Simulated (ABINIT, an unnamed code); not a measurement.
# Converging GW for MgTe (F-43m) in ABINIT, part 2 of 2

Wanted: a converged G0W0 gap of MgTe (F-43m), or an estimate of the limit.

ABINIT 10.8.3; LDA and many-body steps on it, plane waves. Known limits of the many-body steps: not at the basis limit; exchange with frozen shells missing; no spin-orbit coupling.

So far. Step 3 (Screening, 4×4×4 mesh, 26 bands, screening to 62.6 eV): Local fields lower ε∞ by 14 %. Step 4 (26 bands, 62.6 eV): The gap on the mesh goes from 2.18 eV to 3.69 eV, a correction of +1.51 eV.

**6. 57 bands, 114.3 eV**

This step: G0W0 on LDA, plane waves, norm-conserving pseudopotentials.

Input file run.abi:

```
acell 3*1.0 Angstrom
rprim 
  0.000000000000 3.231998823900 3.231998823900
  3.231998823900 0.000000000000 3.231998823900
  3.231998823900 3.231998823900 0.000000000000
ntypat 2
znucl 12 52
natom 2
typat 1 2
xred 
  0.000000000000 0.000000000000 0.000000000000
  0.750000000000 0.750000000000 0.750000000000
pp_dirpath "pseudos"
pseudos "Mg.upf, Te.upf"
ecut 38
ngkpt 4 4 4
nshiftk 1
shiftk 0 0 0
kptopt 1
chksymbreak 0
istwfk *1
occopt 1
irdwfk 1
optdriver 4
nband 57
gwcalctyp 0
ecutsigx 38
symsigma 1
nkptgw 1
kptgw 
  0.0000000000 0.0000000000 0.0000000000
bdgw 
  11 17
ecuteps 4.2
irdscr 1
ppmodel 1
indata_prefix "in"
outdata_prefix "out"
tmpdata_prefix "tmp"
```

Started as:

```
OMP_NUM_THREADS=1 mpirun -n 4 abinit run.abi > log
```

Numbers of over 12 decimals in the logs are rounded to 6 here.

The program printed:

```text
.Version 10.8.3 of ABINIT. v10.8.2 released Aug 2026.

 Symmetries : space group F-4 3 m (#216); Bravais cF (face-center cubic)
[... echo of the input left out ...]
== DATASET  1 ==================================================================
-   mpi_nproc: 4, omp_nthreads: 1 (-1 if OMP is not activated)

--- !DatasetInfo
iteration_state: {dtset: 1, }
dimensions: {natom: 2, nkpt: 8, mband: 57, nsppol: 1, nspinor: 1, nspden: 1, mpw: 5120, }
cutoff_energies: {ecut:  38.0, pawecutdg:  -1.0, }
electrons: {nelect:   2.60000000E+01, charge:   0.00000000E+00, occopt:   1.00000000E+00, tsmear:   1.00000000E-02, }

 SIGMA: Calculation of the GW corrections

 Based on a program developped by R.W. Godby, V. Olevano, G. Onida, and L. Reining.
 Incorporated in ABINIT by V. Olevano, G.-M. Rignanese, and M. Torrent.
.Using double precision arithmetic ; gwpc =  8

[... cell and pseudopotentials left out ...]
--------------------------------------------------------------------------------

 ==== K-mesh for the wavefunctions ====
 Number of points in the irreducible wedge :     8
[... list of points left out ...]
 Together with 24 symmetry operations and time-reversal symmetry
 yields    64 points in the full Brillouin Zone.

 ==== Q-mesh for screening function ====
 Number of points in the irreducible wedge :     8
[... list of points left out ...]
 Together with 24 symmetry operations and time-reversal symmetry
 yields    64 points in the full Brillouin Zone.

 vcoul_init : cutoff-mode = AUXILIARY_FUNCTION
 q-points for optical limit:   1
     1)      0.000010    0.000020    0.000030
 setmesh: FFT mesh size selected  =    48x   48x   48
          total number of points  =       110592

 Number of electrons calculated from density =   26.0000; Expected =   26.0000
[...]
number of q-points in BZ                           64
 number of frequencies for dSigma/dE                 9
 frequency step for dSigma/dE [eV]                0.25
 number of omega for Sigma on real axis              0
 max omega for Sigma on real axis  [eV]           0.00
 zcut for avoiding poles [eV]                     0.10

 EPSILON^-1 parameters (SCR file):
 dimension of the eps^-1 matrix on file            169
 dimension of the eps^-1 matrix used               169
 number of plane-waves for wavefunctions          5029
 number of bands                                    57
 number of q-points in IBZ                           8
 number of frequencies                               2
 number of real frequencies                          1
 number of imag frequencies                          1

 matrix elements of self-energy operator (all in [eV])

 Perturbative Calculation

--- !SelfEnergy_ee
iteration_state: {dtset: 1, }
kpoint     : [   0.000,    0.000,    0.000, ]
spin       : 1
KS_gap     :    2.177
QP_gap     :    3.742
Delta_QP_KS:    1.565
data: !SigmaeeData |
     Band     E0 <VxcDFT>   SigX SigC(E0)      Z dSigC/dE  Sig(E)    E-E0       E
       11   1.467 -12.024 -14.958   1.832   0.786  -0.272 -12.891  -0.866   0.601
       12   1.467 -12.024 -14.958   1.832   0.786  -0.272 -12.891  -0.866   0.601
       13   1.467 -12.024 -14.958   1.832   0.786  -0.272 -12.891  -0.866   0.601
       14   3.644  -9.878  -5.995  -3.019   0.808  -0.237  -9.180   0.699   4.343
       15   6.878  -9.214  -4.419  -3.624   0.796  -0.257  -8.283   0.931   7.809
       16   6.878  -9.214  -4.419  -3.624   0.796  -0.257  -8.283   0.931   7.809
       17   6.878  -9.214  -4.419  -3.624   0.796  -0.257  -8.283   0.931   7.809

== END DATASET(S) ==============================================================
================================================================================

 -outvars: echo values of variables after computation  --------
           etotal      0.0000000000E+00
            nband          57
             nkpt           8
          spgroup         216
 [... the other variables as echoed above ...]

 Calculation completed.
```

Numbers from this step:

* G0W0 gap on the points computed: 3.742 eV
* starting gap on the mesh: 2.177 eV
* k of the valence top: 0, 0, 0
* k of the conduction bottom: 0, 0, 0
* Z at the valence top: 0.786
* Z at the conduction bottom: 0.808
* least direct G0W0 gap on the computed points: 3.742 eV

Against G0W0 in ABINIT (4×4×4 mesh, 26 bands, screening to 62.6 eV, Godby-Needs plasmon pole), the gap moves by +0.056 eV.

**7. Screening, 4×4×4 mesh, 122 bands, screening to 176.9 eV**

This step: RPA screening on LDA, plane waves, norm-conserving pseudopotentials.

run.abi: that of step 6 with these lines changed.

```diff
@@ -23,15 +23,8 @@
 irdwfk 1
-optdriver 4
-nband 57
-gwcalctyp 0
-ecutsigx 38
-symsigma 1
-nkptgw 1
-kptgw 
-  0.0000000000 0.0000000000 0.0000000000
-bdgw 
-  11 17
-ecuteps 4.2
-irdscr 1
-ppmodel 1
+optdriver 3
+nband 122
+ecuteps 6.5
+inclvkb 2
+awtr 1
+symchi 1
 indata_prefix "in"
```

The program printed:

```text
.Version 10.8.3 of ABINIT. v10.8.2 released Aug 2026.

 Symmetries : space group F-4 3 m (#216); Bravais cF (face-center cubic)
[... echo of the input left out ...]
== DATASET  1 ==================================================================
-   mpi_nproc: 4, omp_nthreads: 1 (-1 if OMP is not activated)

--- !DatasetInfo
iteration_state: {dtset: 1, }
dimensions: {natom: 2, nkpt: 8, mband: 122, nsppol: 1, nspinor: 1, nspden: 1, mpw: 5120, }
cutoff_energies: {ecut:  38.0, pawecutdg:  -1.0, }
[...]
--------------------------------------------------------------------------------
[... chi0 elements left out ...]
 For q-point:  0.000010 0.000020 0.000030
  dielectric constant =   6.7281
  dielectric constant without local fields =   7.8647

  Average fulfillment of the sum rule on Im[epsilon] for q-point    1 :     67.89  [%]
[... wings left out ...]
  q-point number  2        q = ( 0.250000, 0.000000, 0.000000) [r.l.u.]
--------------------------------------------------------------------------------
[... chi0 elements left out ...]
  Average fulfillment of the sum rule on Im[epsilon] for q-point    2 :     82.94  [%]

 [... 6 further q-points ...]
```

Numbers from this step:

```yaml
eps_infinity_with_local_fields_on_this_mesh_along_the_program_s_q_direction: 6.728
the_same_without_local_fields: 7.865
plasma_frequency: 23.04 eV
plane_waves_in_the_screening_matrix: 339
```

**8. 122 bands, 176.9 eV**

This step: G0W0 on LDA, plane waves, norm-conserving pseudopotentials.

run.abi: that of step 7 with these lines changed.

```diff
@@ -23,8 +23,15 @@
 irdwfk 1
-optdriver 3
+optdriver 4
 nband 122
+gwcalctyp 0
+ecutsigx 38
+symsigma 1
+nkptgw 1
+kptgw 
+  0.0000000000 0.0000000000 0.0000000000
+bdgw 
+  11 17
 ecuteps 6.5
-inclvkb 2
-awtr 1
-symchi 1
+irdscr 1
+ppmodel 1
 indata_prefix "in"
```

The program printed:

```text
.Version 10.8.3 of ABINIT. v10.8.2 released Aug 2026.

 Symmetries : space group F-4 3 m (#216); Bravais cF (face-center cubic)
[... echo of the input left out ...]
== DATASET  1 ==================================================================
-   mpi_nproc: 4, omp_nthreads: 1 (-1 if OMP is not activated)

--- !DatasetInfo
iteration_state: {dtset: 1, }
dimensions: {natom: 2, nkpt: 8, mband: 122, nsppol: 1, nspinor: 1, nspden: 1, mpw: 5120, }
cutoff_energies: {ecut:  38.0, pawecutdg:  -1.0, }
[...]
15   6.878  -9.214  -4.419  -3.865   0.795  -0.257  -8.475   0.738   7.616
       16   6.878  -9.214  -4.419  -3.865   0.795  -0.257  -8.475   0.738   7.616
       17   6.878  -9.214  -4.419  -3.865   0.795  -0.257  -8.475   0.738   7.616

== END DATASET(S) ==============================================================
================================================================================

 -outvars: echo values of variables after computation  --------
           etotal      0.0000000000E+00
            nband         122
             nkpt           8
          spgroup         216
 [... the other variables as echoed above ...]

 Calculation completed.
```

Numbers from this step:

```yaml
g0w0_gap_on_the_points_computed: 3.815 eV
starting_gap_on_the_mesh: 2.177 eV
k_of_the_valence_top: 0, 0, 0
k_of_the_conduction_bottom: 0, 0, 0
least_direct_g0w0_gap_on_the_computed_points: 3.815 eV
```

Against G0W0 in ABINIT (4×4×4 mesh, 57 bands, screening to 114.3 eV, Godby-Needs plasmon pole), the gap moves by +0.073 eV.

**9. The runs together**

```csv
run,mesh,bands,screening cutoff (eV),DFT gap (eV),gap on the mesh (eV),direct (eV),ε∞ used
"26 bands, 62.6 eV",4×4×4,26,62.6,2.177,3.686,3.686,6.68
"57 bands, 114.3 eV",4×4×4,57,114.3,2.177,3.742,3.742,6.70
"122 bands, 176.9 eV",4×4×4,122,176.9,2.177,3.815,3.815,6.73
```

**10. Outcome**

| Property | Result |
| --- | --- |
| 26 bands, 62.6 eV | 3.686 eV |
| 57 bands, 114.3 eV | 3.742 eV |
| 122 bands, 176.9 eV | 3.815 eV |
| known limits | not at the basis limit; exchange with frozen shells missing; no spin-orbit coupling |

What this shows: From the first rung to the last the gap moves by +0.13 eV. The steps are not yet shrinking, so no limit is drawn. In the G0W0 runs levels were corrected at 1 k point alone, so a gap called «on the mesh» is the least over those, and an edge elsewhere would be missed. The norm-conserving file of at least one element keeps a d shell over frozen s and p shells of the same row. Exchange with those shells is missing from the self-energy, an error of 0.3 to 0.9 eV in cases checked, whose sign depends on which edge lies on those atoms. The many-body steps are scalar-relativistic: spin-orbit coupling is not in them.

[Paths, hosts, dates, memory and timing lines, banners, echoed tables and standing remarks are left out of the program output.]

[Logs are printed without paths, hosts, clocks, repeated set-up lines and the standing remarks that a program may print on its own settings, such as how far it seeks lower states.]

[Runs of the session that timed out or met a known fault of the program may be left out.]

[Hosts, paths, dates, database ids (printed as entryN), source tags and the programs' standing remarks are cut or masked in the printed files.]

[G0W0 gaps are taken among the corrected bands and points alone; a level outside them can change the order at an edge.]

[Where the unnamed code stands beside ABINIT at settings called matched, ABINIT's density can come from a denser mesh and the files from another edition; pairs whose starting gaps differed by over 0.03 eV were left out, so agreement reads better than it is.]
